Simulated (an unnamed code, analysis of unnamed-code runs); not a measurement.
**Preparing LaVO4 (I4_1/amd) as a host crystal**

Aim: the runs on the perfect crystal LaVO4 (I4_1/amd) that a defect calculation needs first.

Calculated with the unnamed code; plane-wave PAW DFT, PBEsol; single point of the host's primitive cell on a dense mesh, in the first sound run; inputs show where later runs differ.

Report form: the programs' logs are mostly left out.

### 1. Starting point

The structure is tetragonal, space group I4_1/amd (No. 141). The conventional cell has a = 7.432 Å, b = 7.432 Å, c = 6.488 Å, α = 90.00°, β = 90.00°, γ = 90.00°. La has 8 O at 2.46 to 2.53 Å nearest. V has 4 O at 1.71 Å nearest. Nearest to O lie 1 V at 1.71 Å and 2 La at 2.46 to 2.53 Å. Farther neighbours and most contacts between anions are not listed.

### 2. Primitive cell on a dense mesh

A dense mesh gives the host's converged energy, against which the supercell's sampling is tested.

dense/input.yaml reads:

```yaml
crystal:
  lattice:
    - [-3.716000624, 3.716000624, 3.2439154213]
    - [3.716000624, -3.716000624, 3.2439154213]
    - [3.716000624, 3.716000624, -3.2439154213]
  atoms:
    - { symbol: La, position: [0.0, 0.0, 0.0] }
    - { symbol: La, position: [0.75, 0.25, 0.5] }
    - { symbol: V, position: [0.25, 0.75, 0.5] }
    - { symbol: V, position: [0.5, 0.5, 0.0] }
    - { symbol: O, position: [0.5094980623, 0.3320100053, 0.177488057] }
    - { symbol: O, position: [0.0820100053, 0.4045219483, 0.322511943] }
    - { symbol: O, position: [0.0820100053, 0.7594980623, 0.677488057] }
    - { symbol: O, position: [0.1545219483, 0.3320100053, 0.822511943] }
    - { symbol: O, position: [0.6679899947, 0.8454780517, 0.177488057] }
    - { symbol: O, position: [0.2405019377, 0.9179899947, 0.322511943] }
    - { symbol: O, position: [0.5954780517, 0.9179899947, 0.677488057] }
    - { symbol: O, position: [0.6679899947, 0.4905019377, 0.822511943] }
basis:
  ecutwfc: 420
  xc_grid: 2
hamiltonian:
  xc: pbesol
kpoints:
  mp_grid: { grid: [6, 6, 6] }
scf:
  occupations: { method: fermi_dirac, width: 0.01 }
  max_iter: 80
```

Run with:

```sh
$ dft run input.yaml --threads 4 --pin off --max-ram 7536MiB --backend cpu --events-out ev --progress --plain --runs-dir out
```

It took 3.4 s on 4 threads of Arm Neoverse V2, shared host; peak memory 0.73 GiB; 13 s of CPU time.

### 3. Self-consistent run

This step: plane-wave PAW DFT, PBEsol; single point of the defect-free supercell, a test of its k-points (unnamed code).

System of this step: LaVO4 (I4_1/amd). The cell holds 48 atoms: 8 La, 8 V and 32 O. Its edges and angles: a = 9.865 Å, b = 9.865 Å, c = 10.510 Å, α = 57.8°, β = 57.8°, γ = 64.4°.

pristine.sampling/input.yaml reads:

```yaml
crystal:
  lattice:
    - [0.0, 7.4320012481, 6.4878308426]
    - [7.4320012481, 0.0, 6.4878308426]
    - [7.4320012481, 7.4320012481, 0.0]
  atoms:
    - { symbol: La, position: [0.0, 0.0, 0.0] }
    - { symbol: La, position: [0.25, 0.25, 0.25] }
    - { symbol: La, position: [0.5, 0.5, 0.5] }
    - { symbol: La, position: [0.75, 0.75, 0.75] }
    - { symbol: La, position: [0.125, 0.625, 0.875] }
    - { symbol: La, position: [0.375, 0.875, 0.125] }
    - { symbol: La, position: [0.625, 0.125, 0.375] }
    - { symbol: La, position: [0.875, 0.375, 0.625] }
[... 36 atom lines left out ...]
    - { symbol: O, position: [0.1727390259, 0.9952509689, 0.3272609741] }
    - { symbol: O, position: [0.4227390259, 0.2452509689, 0.5772609741] }
    - { symbol: O, position: [0.6727390259, 0.4952509689, 0.8272609741] }
    - { symbol: O, position: [0.9227390259, 0.7452509689, 0.0772609741] }
basis:
  ecutwfc: 420
  xc_grid: 2
hamiltonian:
  xc: pbesol
kpoints:
  mp_grid: { grid: [1, 1, 1] }
scf:
  occupations: { method: fermi_dirac, width: 0.01 }
  max_iter: 80
```

The job ended after 2.7 s (4 threads; peak memory 0.93 GiB; 9.6 s of CPU time).

Numbers from this step:

- energy over dense mesh: -0.002032 eV/atom

### 4. Defect free supercell relaxed from its symmetric sites

This cell, the one that will hold the defects, is built from the relaxed host. Its coarser k-points can move the atoms a little, so it is relaxed from the symmetric sites, as the reference for the test of stability.

This step: plane-wave PAW DFT, PBEsol; relaxation of the defect-free supercell from its symmetric sites (unnamed code).

pristine.symmetric/input.yaml, as its differences from pristine.sampling/input.yaml of step 3:

```diff
@@ -64 +64,12 @@
   max_iter: 80
+output:
+  forces: true
+relax:
+  f_tol: 0.01
+  max_steps: 60
+  escape_saddle: false
+checkpoint:
+  write: "../pristine.symmetric.run"
+  compress: false
+  write_wavefunctions: false
+  write_every: 100000
```

Wall time 5.1 s (4 threads); peak memory 0.97 GiB.

No atom moved by 0.005 Å in the relaxation.

### 5. Defect free supercell relaxed from displaced atoms

This step: plane-wave PAW DFT, PBEsol; relaxation of the defect-free supercell from random displacements, a test of the host's stability (unnamed code).

pristine.rattled/input.yaml, as its differences from pristine.symmetric/input.yaml of step 4:

```diff
@@ -68,6 +68,6 @@
   f_tol: 0.01
-  max_steps: 60
-  escape_saddle: false
+  max_steps: 120
+  random_displacement: { amplitude: 0.08, seed: 8208 }
 checkpoint:
-  write: "../pristine.symmetric.run"
+  write: "../pristine.rattled.run"
   compress: false
```

Elapsed: 23 s, on 4 threads; peak memory 0.97 GiB; 86 s of CPU time.

Step by step:

```tsv
step	energy less that of the first step (eV)	largest force component (eV/Å)
1	0.0000	4.8595
2	-1.3966	2.0935
3	-2.2804	0.3158
4	-2.3773	0.0159
5	-2.3836	0.0037
6	-2.3844	0.0074
```

The relaxation ends 50 meV an atom lower than the displaced start, with a largest force component of 0.0074 eV/Å.

### 6. Summary of results

```yaml
supercell_relaxed_in_its_symmetry_less_the_displaced_and_relaxed_one: 0.000 eV
energy_an_atom_at_the_zone_centre_alone_less_that_on_the_dense_mesh: -0.002 eV
```

What this shows: Step 5: The energy fell by 2.384 eV from the randomly displaced start; the atoms end within 0.005 Å of the sites as typed, once the mean shift is taken out. The displaced cell ends within 0.01 eV of the symmetric one relaxed in its symmetry, so no lower structure shows in this supercell. All at zero temperature.

[Logs are printed without paths, hosts, clocks, repeated set-up lines and the standing remarks that a program may print on its own settings, such as how far it seeks lower states.]

[Hosts, paths, dates, database ids (printed as entryN), source tags and the programs' standing remarks are cut or masked in the printed files.]

[Runs of the host that timed out are not shown.]

[For some hosts the program warned that the k-mesh of the response run may be too coarse for force constants and the static dielectric constant; such warnings are not always shown.]
